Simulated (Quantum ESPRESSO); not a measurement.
# Bands by layer and vacuum level of monolayer HfNCl, part 5 of 6

Wanted: the bands by layer, the work function or ionisation potential, and valence spectra of monolayer HfNCl.

Quantum ESPRESSO 7.5; DFT, PBEsol, plane waves, ultrasoft GBRV pseudopotentials, scalar-relativistic (the session's first sound run).

So far. Step 2 (The crystal that the slab is cut from): At this level the gap is 2.31 eV on the k-mesh of the self-consistent run, which can miss the band edges.

**6. Bands by layer (continued)**

States with weight above 0.08 nearest the zero at K of the zone, within the window kept, -5.5 to 5.8 eV (levels that the program groups as degenerate share a row):

```csv
E (eV),"weight, total","weight, top","weight, middle"
-4.54,2.00,0.64,0.73
-3.76,1.00,0.07,0.86
-3.65,2.00,0.90,0.20
-3.09,1.00,0.45,0.11
-3.04,1.00,0.43,0.14
-2.21,2.00,0.41,1.18
-1.29,2.00,0.37,1.26
-0.08,1.00,0.05,0.90
2.36,1.00,0.11,0.78
3.64,1.00,0.15,0.69
```

States with weight above 0.08 nearest the zero at Γ of the zone, within the window kept, -5.5 to 5.8 eV (levels that the program groups as degenerate share a row):

```csv
E (eV),"weight, total","weight, top","weight, middle"
-4.04,1.00,0.27,0.46
-3.96,2.00,0.26,1.49
-3.52,1.00,0.41,0.18
-3.36,2.00,0.30,1.39
-2.24,1.00,0.32,0.36
-1.32,2.00,0.81,0.38
-1.26,2.00,0.86,0.29
0.00,1.00,0.20,0.61
3.49,2.00,0.45,1.09
3.87,1.00,0.18,0.63
```

States with weight above 0.08 nearest the zero at M of the zone, within the window kept, -5.5 to 5.8 eV (levels that the program groups as degenerate share a row):

```csv
E (eV),"weight, total","weight, top","weight, middle"
-3.64,1.00,0.33,0.34
-3.01,1.00,0.16,0.69
-2.67,1.00,0.40,0.20
-2.63,1.00,0.18,0.64
-2.39,1.00,0.48,0.03
-2.20,1.00,0.38,0.23
-1.29,1.00,0.19,0.62
-0.62,1.00,0.04,0.92
-0.52,1.00,0.16,0.69
3.55,1.00,0.12,0.77
```

**7. With spin–orbit coupling: self-consistent run**

This step: DFT, PBEsol, plane waves, norm-conserving PseudoDojo pseudopotentials, with spin-orbit coupling (Quantum ESPRESSO 7.5).

Spin–orbit coupling splits and shifts levels of heavy atoms, so the bands are solved again with spinors.

Input file scf.in:

```
&control
  calculation = 'scf'
  prefix = 'pes'
  outdir = './tmp'
  pseudo_dir = './pp'
  tprnfor = .true.
/
&system
  ibrav = 0
  nat = 6
  ntyp = 3
  ecutwfc = 84.0
  ecutrho = 336.0
  occupations = 'smearing'
  nbnd = 64
  smearing = 'fd'
  degauss = 0.00147
  noncolin = .true.
  lspinorb = .true.
/
&electrons
  conv_thr = 3.6e-08
  mixing_beta = 0.3
  electron_maxstep = 120
  mixing_mode = 'local-TF'
/
ATOMIC_SPECIES
Cl 35.4500 Cl.upf
Hf 178.4900 Hf.upf
N 14.0070 N.upf
CELL_PARAMETERS angstrom
 3.564586890 0.000000000 0.000000000
 -1.782293440 3.087021360 0.000000000
 0.000000000 0.000000000 21.205206970
ATOMIC_POSITIONS crystal
Cl 0.333333330 0.666666670 0.644364990
Hf 0.666666670 0.333333330 0.560629400
N 0.000000000 0.000000000 0.540145730
N 0.666666670 0.333333330 0.459854270
Hf 0.000000000 0.000000000 0.439370600
Cl 0.333333330 0.666666670 0.355635010
K_POINTS automatic
12 12 1 0 0 0
```

Run with:

```console
$ OMP_NUM_THREADS=1 mpirun -n 4 pw.x -nk 4 -in scf.in > scf.out
```

What it wrote:

```text
[banner, memory and clock lines left out]
Program PWSCF v.7.5 starts

          URL

     Message from routine setup:
     using ibrav=0 with symmetry is DISCOURAGED, use correct ibrav instead

     G-vector sticks info

     bravais-lattice index     =            0
     lattice parameter (alat)  =       6.7361  a.u.
     unit-cell volume          =    1574.6642 (a.u.)^3
     number of atoms/cell      =            6
     number of atomic types    =            3
     number of electrons       =        48.00
     number of Kohn-Sham states=           64
     kinetic-energy cutoff     =      84.0000  Ry
     charge density cutoff     =     336.0000  Ry
     scf convergence threshold =      3.6E-08
     mixing beta               =       0.3000
     number of iterations used =            8  local-TF  mixing
     Exchange-correlation= PBESOL
                           (   1   4  10   8   0   0   0)
     Non magnetic calculation with spin-orbit

     celldm(1)=   6.736093  celldm(2)=   0.000000  celldm(3)=   0.000000
     celldm(4)=   0.000000  celldm(5)=   0.000000  celldm(6)=   0.000000

     crystal axes: (cart. coord. in units of alat)
               a(1) = (   1.000000   0.000000   0.000000 )
               a(2) = (  -0.500000   0.866025   0.000000 )
               a(3) = (   0.000000   0.000000   5.948854 )

     reciprocal axes: (cart. coord. in units 2 pi/alat)
               b(1) = (  1.000000  0.577351 -0.000000 )
               b(2) = (  0.000000  1.154701  0.000000 )
               b(3) = (  0.000000 -0.000000  0.168100 )

     PseudoPot. # 1 for Cl read from file:
     ./pp/Cl.upf
     Pseudo is Norm-conserving + core correction, Zval =  7.0
     Generated using ONCVPSP code by D. R. Hamann
     Using radial grid of 1028 points, 10 beta functions with:
                l(1) =   0
                l(2) =   0
                l(3) =   1
                l(4) =   1
                l(5) =   1
                l(6) =   1
                l(7) =   2
                l(8) =   2
                l(9) =   2
               l(10) =   2

     PseudoPot. # 2 for Hf read from file:
     ./pp/Hf.upf
     Pseudo is Norm-conserving + core correction, Zval = 12.0
     Generated using ONCVPSP code by D. R. Hamann
     Using radial grid of 1696 points, 14 beta functions with:
                l(1) =   0
                l(2) =   0
                l(3) =   1
                l(4) =   1
                l(5) =   1
                l(6) =   1
[...]
l(13) =   3
               l(14) =   3

     PseudoPot. # 3 for N  read from file:
     ./pp/N.upf
     Pseudo is Norm-conserving + core correction, Zval =  5.0
     Generated using ONCVPSP code by D. R. Hamann
     Using radial grid of 1070 points,  6 beta functions with:
                l(1) =   0
                l(2) =   0
                l(3) =   1
                l(4) =   1
                l(5) =   1
                l(6) =   1

     atomic species   valence    mass     pseudopotential
     Cl                7.00    35.45000     Cl( 1.00)
     Hf               12.00   178.49000     Hf( 1.00)
     N                 5.00    14.00700     N ( 1.00)

     12 Sym. Ops., with inversion, found ( 6 have fractional translation)

   Cartesian axes

     site n.     atom                  positions (alat units)
         1        Cl     tau(   1) = (  -0.0000000   0.5773500   3.8332332  )
         2        Hf     tau(   2) = (   0.5000000   0.2886750   3.3351024  )
         3        N      tau(   3) = (   0.0000000   0.0000000   3.2132481  )
         4        N      tau(   4) = (   0.5000000   0.2886750   2.7356059  )
         5        Hf     tau(   5) = (   0.0000000   0.0000000   2.6137516  )
         6        Cl     tau(   6) = (  -0.0000000   0.5773500   2.1156208  )

     number of k points=    19  Fermi-Dirac smearing, width (Ry)=  0.0015
                       cart. coord. in units 2pi/alat
        k(    1) = (   0.0000000   0.0000000   0.0000000), wk =   0.0069444
        k(    2) = (   0.0000000   0.0962251   0.0000000), wk =   0.0416667
        k(    3) = (   0.0000000   0.1924502   0.0000000), wk =   0.0416667
        k(    4) = (   0.0000000   0.2886753   0.0000000), wk =   0.0416667
        k(    5) = (   0.0000000   0.3849004   0.0000000), wk =   0.0416667
        k(    6) = (   0.0000000   0.4811254   0.0000000), wk =   0.0416667
        k(    7) = (   0.0000000  -0.5773505   0.0000000), wk =   0.0208333
        k(    8) = (   0.0833333   0.1443376   0.0000000), wk =   0.0416667
        k(    9) = (   0.0833333   0.2405627   0.0000000), wk =   0.0833333
        k(   10) = (   0.0833333   0.3367878   0.0000000), wk =   0.0833333
        k(   11) = (   0.0833333   0.4330129   0.0000000), wk =   0.0833333
        k(   12) = (   0.0833333   0.5292380   0.0000000), wk =   0.0833333
        k(   13) = (   0.1666667   0.2886753   0.0000000), wk =   0.0416667
        k(   14) = (   0.1666667   0.3849004   0.0000000), wk =   0.0833333
        k(   15) = (   0.1666667   0.4811254   0.0000000), wk =   0.0833333
        k(   16) = (   0.1666667   0.5773505   0.0000000), wk =   0.0416667
        k(   17) = (   0.2500000   0.4330129   0.0000000), wk =   0.0416667
        k(   18) = (   0.2500000   0.5292380   0.0000000), wk =   0.0833333
        k(   19) = (   0.3333333   0.5773505   0.0000000), wk =   0.0138889

     Dense  grid:   163721 G-vectors     FFT dimensions: (  45,  45, 240)

     Initial potential from superposition of free atoms

     starting charge      47.9965, renormalised to      48.0000

     negative rho (up, down):  2.336E-05 0.000E+00
     Starting wfcs are   72 randomized atomic wfcs

     per-process dynamical memory:   510.3 Mb

     Self-consistent Calculation

     iteration #  1     ecut=    84.00 Ry     beta= 0.30
     Davidson diagonalization with overlap
     ethr =  1.00E-02,  avg # of iterations =  3.1

     total energy              =    -333.75634572 Ry
     estimated scf accuracy    <       1.99054092 Ry

     iteration #  2     ecut=    84.00 Ry     beta= 0.30
     Davidson diagonalization with overlap
     ethr =  4.15E-03,  avg # of iterations =  1.0

     total energy              =    -333.45668356 Ry
     estimated scf accuracy    <       0.91491043 Ry

     iteration #  3     ecut=    84.00 Ry     beta= 0.30
     Davidson diagonalization with overlap
     ethr =  1.91E-03,  avg # of iterations =  2.5

     total energy              =    -333.64197115 Ry
     estimated scf accuracy    <       0.09796216 Ry

     iteration #  4     ecut=    84.00 Ry     beta= 0.30
     Davidson diagonalization with overlap
[...]
ethr =  1.03E-05,  avg # of iterations =  1.6

     negative rho (up, down):  1.429E-03 0.000E+00

     total energy              =    -333.64260172 Ry
     estimated scf accuracy    <       0.01040777 Ry

     iteration # 11     ecut=    84.00 Ry     beta= 0.30
     Davidson diagonalization with overlap
     ethr =  1.03E-05,  avg # of iterations =  4.7

     negative rho (up, down):  1.946E-03 0.000E+00

     total energy              =    -333.64495099 Ry
     estimated scf accuracy    <       0.00039478 Ry

     iteration # 12     ecut=    84.00 Ry     beta= 0.30
     Davidson diagonalization with overlap
     ethr =  8.22E-07,  avg # of iterations =  5.2

     negative rho (up, down):  5.600E-04 0.000E+00

     total energy              =    -333.64503452 Ry
     estimated scf accuracy    <       0.00009301 Ry

     iteration # 13     ecut=    84.00 Ry     beta= 0.30
     Davidson diagonalization with overlap
     ethr =  1.94E-07,  avg # of iterations =  7.1

     negative rho (up, down):  1.408E-04 0.000E+00

     total energy              =    -333.64490875 Ry
     estimated scf accuracy    <       0.00086690 Ry

     iteration # 14     ecut=    84.00 Ry     beta= 0.30
     Davidson diagonalization with overlap
     ethr =  1.94E-07,  avg # of iterations =  6.3

     negative rho (up, down):  1.142E-04 0.000E+00

     total energy              =    -333.64505917 Ry
     estimated scf accuracy    <       0.00000302 Ry

     iteration # 15     ecut=    84.00 Ry     beta= 0.30
     Davidson diagonalization with overlap
     ethr =  6.29E-09,  avg # of iterations =  4.5

     negative rho (up, down):  1.768E-05 0.000E+00

     total energy              =    -333.64506545 Ry
     estimated scf accuracy    <       0.00000876 Ry

     iteration # 16     ecut=    84.00 Ry     beta= 0.30
     Davidson diagonalization with overlap
     ethr =  6.29E-09,  avg # of iterations =  3.9

     negative rho (up, down):  2.646E-05 0.000E+00

     total energy              =    -333.64506679 Ry
     estimated scf accuracy    <       0.00000049 Ry

     iteration # 17     ecut=    84.00 Ry     beta= 0.30
     Davidson diagonalization with overlap
     ethr =  1.03E-09,  avg # of iterations =  4.4

     negative rho (up, down):  8.068E-06 0.000E+00

     total energy              =    -333.64506716 Ry
     estimated scf accuracy    <       0.00000006 Ry

     iteration # 18     ecut=    84.00 Ry     beta= 0.30
     Davidson diagonalization with overlap
     ethr =  1.31E-10,  avg # of iterations =  4.6

     negative rho (up, down):  2.413E-06 0.000E+00

     total energy              =    -333.64506719 Ry
     estimated scf accuracy    <       0.00000014 Ry

     iteration # 19     ecut=    84.00 Ry     beta= 0.30
     Davidson diagonalization with overlap
     ethr =  1.31E-10,  avg # of iterations =  2.0

     negative rho (up, down):  4.740E-07 0.000E+00

     total energy              =    -333.64506718 Ry
     estimated scf accuracy    <       0.00000004 Ry

     iteration # 20     ecut=    84.00 Ry     beta= 0.30
     Davidson diagonalization with overlap
     ethr =  7.64E-11,  avg # of iterations =  3.5

     negative rho (up, down):  2.735E-08 0.000E+00

     End of self-consistent calculation

          k = 0.0000 0.0000 0.0000 ( 20385 PWs)   bands (ev):

   -60.8083 -60.8083 -60.7858 -60.7858 -35.2039 -35.2039 -35.1082 -35.1082
   -27.7034 -27.7034 -27.4204 -27.4204 -27.3523 -27.3523 -27.3304 -27.3304
   -15.2928 -15.2928 -15.0203 -15.0203 -13.4222 -13.4222 -12.6964 -12.6964
    -4.2943  -4.2943  -4.1315  -4.1315  -4.0759  -4.0759  -3.6886  -3.6886
    -3.5764  -3.5764  -3.4990  -3.4990  -2.4088  -2.4088  -1.5433  -1.5433
    -1.5015  -1.5015  -1.4409  -1.4409  -1.3572  -1.3572  -0.1734  -0.1734
     3.2680   3.2680   3.3778   3.3778   3.7430   3.7430   4.3502   4.3502
     4.6494   4.6494   4.8647   4.8647   5.1778   5.1778   5.9539   5.9539

          k = 0.0000 0.0962 0.0000 ( 20411 PWs)   bands (ev):

   -60.8073 -60.8073 -60.7855 -60.7855 -35.2063 -35.2063 -35.1136 -35.1136
   -27.7044 -27.7044 -27.4446 -27.4446 -27.3578 -27.3578 -27.3423 -27.3423
   -15.2280 -15.2280 -14.9790 -14.9790 -13.3989 -13.3989 -12.6668 -12.6668
    -4.4206  -4.4206  -4.2430  -4.2430  -4.0587  -4.0587  -3.6778  -3.6778
    -3.4294  -3.4294  -3.3859  -3.3859  -2.2772  -2.2772  -1.8167  -1.8167
    -1.6667  -1.6667  -1.5582  -1.5582  -1.4088  -1.4088  -0.1744  -0.1744
     3.3433   3.3433   3.4385   3.4385   3.7945   3.7945   4.5057   4.5057
     4.8090   4.8090   5.0590   5.0590   5.4410   5.4410   6.0792   6.0792

          k = 0.0000 0.1925 0.0000 ( 20423 PWs)   bands (ev):

[...]
k = 0.0000 0.2887 0.0000 ( 20503 PWs)   bands (ev):

[...]
k = 0.0000 0.3849 0.0000 ( 20507 PWs)   bands (ev):

[...]
k = 0.0000 0.4811 0.0000 ( 20519 PWs)   bands (ev):

[...]
k = 0.0000-0.5774 0.0000 ( 20500 PWs)   bands (ev):

[...]
k = 0.0833 0.1443 0.0000 ( 20437 PWs)   bands (ev):

[...]
k = 0.0833 0.2406 0.0000 ( 20453 PWs)   bands (ev):

[...]
k = 0.0833 0.3368 0.0000 ( 20490 PWs)   bands (ev):

[...]
k = 0.0833 0.4330 0.0000 ( 20490 PWs)   bands (ev):

[...]
k = 0.0833 0.5292 0.0000 ( 20515 PWs)   bands (ev):

[...]
k = 0.1667 0.2887 0.0000 ( 20456 PWs)   bands (ev):

[...]
k = 0.1667 0.3849 0.0000 ( 20447 PWs)   bands (ev):

[...]
k = 0.1667 0.4811 0.0000 ( 20475 PWs)   bands (ev):

[...]
k = 0.1667 0.5774 0.0000 ( 20498 PWs)   bands (ev):

[...]
k = 0.2500 0.4330 0.0000 ( 20448 PWs)   bands (ev):

[...]
k = 0.2500 0.5292 0.0000 ( 20460 PWs)   bands (ev):

[...]
k = 0.3333 0.5774 0.0000 ( 20430 PWs)   bands (ev):

   -60.7858 -60.7858 -60.7858 -60.7858 -35.2320 -35.2320 -35.2109 -35.2109
   -27.8165 -27.8165 -27.6188 -27.6188 -27.5974 -27.5974 -27.4583 -27.4583
   -14.4176 -14.4176 -14.3849 -14.3849 -12.5867 -12.5867 -12.2761 -12.2761
    -4.7222  -4.7222  -4.6995  -4.6995  -4.0140  -4.0140  -3.8014  -3.8014
    -3.7989  -3.7989  -3.2521  -3.2521  -3.2128  -3.2128  -2.3871  -2.3871
    -2.3707  -2.3707  -1.4704  -1.4704  -1.4495  -1.4495  -0.2543  -0.2543
     2.1781   2.1781   3.4974   3.4974   5.2298   5.2298   5.4001   5.4001
     5.7405   5.7405   6.1185   6.1185   6.7547   6.7547   6.9577   6.9577

     the Fermi energy is     0.7879 ev

!    total energy              =    -333.64506719 Ry
     estimated scf accuracy    <          1.5E-09 Ry
     smearing contrib. (-TS)   =       0.00000000 Ry
     internal energy E=F+TS    =    -333.64506719 Ry

     The total energy is F=E-TS. E is the sum of the following terms:
     one-electron contribution =   -2304.29543953 Ry
     hartree contribution      =    1156.45397500 Ry
     xc contribution           =     -86.93101257 Ry
     ewald contribution        =     901.12740990 Ry

     convergence has been achieved in  20 iterations

     negative rho (up, down):  2.735E-08 0.000E+00

     Forces acting on atoms (cartesian axes, Ry/au):

     atom    1 type  1   force =    -0.00000000    0.00000000    0.00328066
     atom    2 type  2   force =     0.00000000    0.00000000   -0.00192497
     atom    3 type  3   force =     0.00000000   -0.00000000   -0.00041130
     atom    4 type  3   force =     0.00000000    0.00000000    0.00041130
     atom    5 type  2   force =     0.00000000    0.00000000    0.00192497
     atom    6 type  1   force =     0.00000000   -0.00000000   -0.00328066

     Total force =     0.005411     Total SCF correction =     0.000031

     XML data file, charge density, pseudopotentials, collected wavefunctions

                                        0.00s GPU  (     547 calls)
```

It took 7.2 min on 4 MPI ranks of Intel Xeon 6975P-C (Granite Rapids), shared host; 29 min of CPU time.

Numbers from this step:

```
free energy       : -4539.4724 eV
Fermi energy      : 0.7879 eV
gap on the k-mesh : 2.352 eV
```

**8. With spin–orbit coupling: planar potential**

pp.x writes the bare plus Hartree potential and average.x takes its planar mean, whose flat part in the vacuum is the vacuum level.

Input file pp.in:

```
&inputpp
  prefix = 'pes'
  outdir = './tmp'
  filplot = 'v.dat'
  plot_num = 11
/
```

Input file average.in:

```
1
v.dat
1.0
400
3
3.779
```

Run with:

```console
$ OMP_NUM_THREADS=1 pp.x -in pp.in > pp.out
$ OMP_NUM_THREADS=1 average.x < average.in > average.out
```

What it wrote:

```text
[banner, memory and clock lines left out]
Program POST-PROC v.7.5 starts

          URL

     ./tmp/pes.save/

     IMPORTANT: XC functional enforced from input :
     Exchange-correlation= PBESOL
                           (   1   4  10   8   0   0   0)
     Any further DFT definition will be discarded
     Please, verify this is what you really want

     G-vector sticks info

     negative rho (up, down):  2.735E-08 0.000E+00

     Calling punch_plot, plot_num =  11
     Writing data to file  v.dat
     Message from routine chdens:
     namelist plot not found or invalid, exiting
```

Run time: 3.6 s. Hardware: 1 MPI rank.

Numbers from this step:

```
ionisation potential, upper face                                    : 6.667 eV
upper vacuum level less the lowest empty level (Kohn–Sham affinity) : 4.316 eV
ionisation potential, lower face                                    : 6.667 eV
```

From the valence-band maximum. Table of planar mean, electrostatic potential by z:

```csv
z (Å),"planar mean, electrostatic potential (eV)"
0.0,6.67
0.5,6.67
1.0,6.67
1.5,6.67
2.0,6.67
2.5,6.67
3.0,6.67
3.5,6.67
4.0,6.67
4.5,6.67
5.0,6.66
5.5,6.63
6.0,6.46
6.5,5.48
7.0,0.279
7.5,-9.35
8.0,-3.83
8.5,-2.70
9.0,-13.8
9.5,-20.6
10.0,-8.95
10.5,0.959
11.0,-3.14
11.5,-17.7
12.0,-18.4
12.5,-6.18
13.0,-1.60
13.5,-8.69
14.0,-4.42
14.5,4.26
15.0,6.24
15.5,6.59
16.0,6.65
16.5,6.66
17.0,6.67
17.5,6.67
18.0,6.67
18.5,6.67
19.0,6.67
19.5,6.67
20.0,6.67
20.5,6.67
21.0,6.67
```

[end of part 5 of 6]

[Logs are printed without paths, hosts, clocks, repeated set-up lines and the standing remarks that a program may print on its own settings, such as how far it seeks lower states.]

[Hosts, paths, dates, database ids (printed as entryN), source tags and the programs' standing remarks are cut or masked in the printed files.]

[Maps of the electrostatic potential energy from the unnamed code leave out the sawtooth potential of an applied field or a dipole correction, so their vacuum need not be flat; work functions include it.]
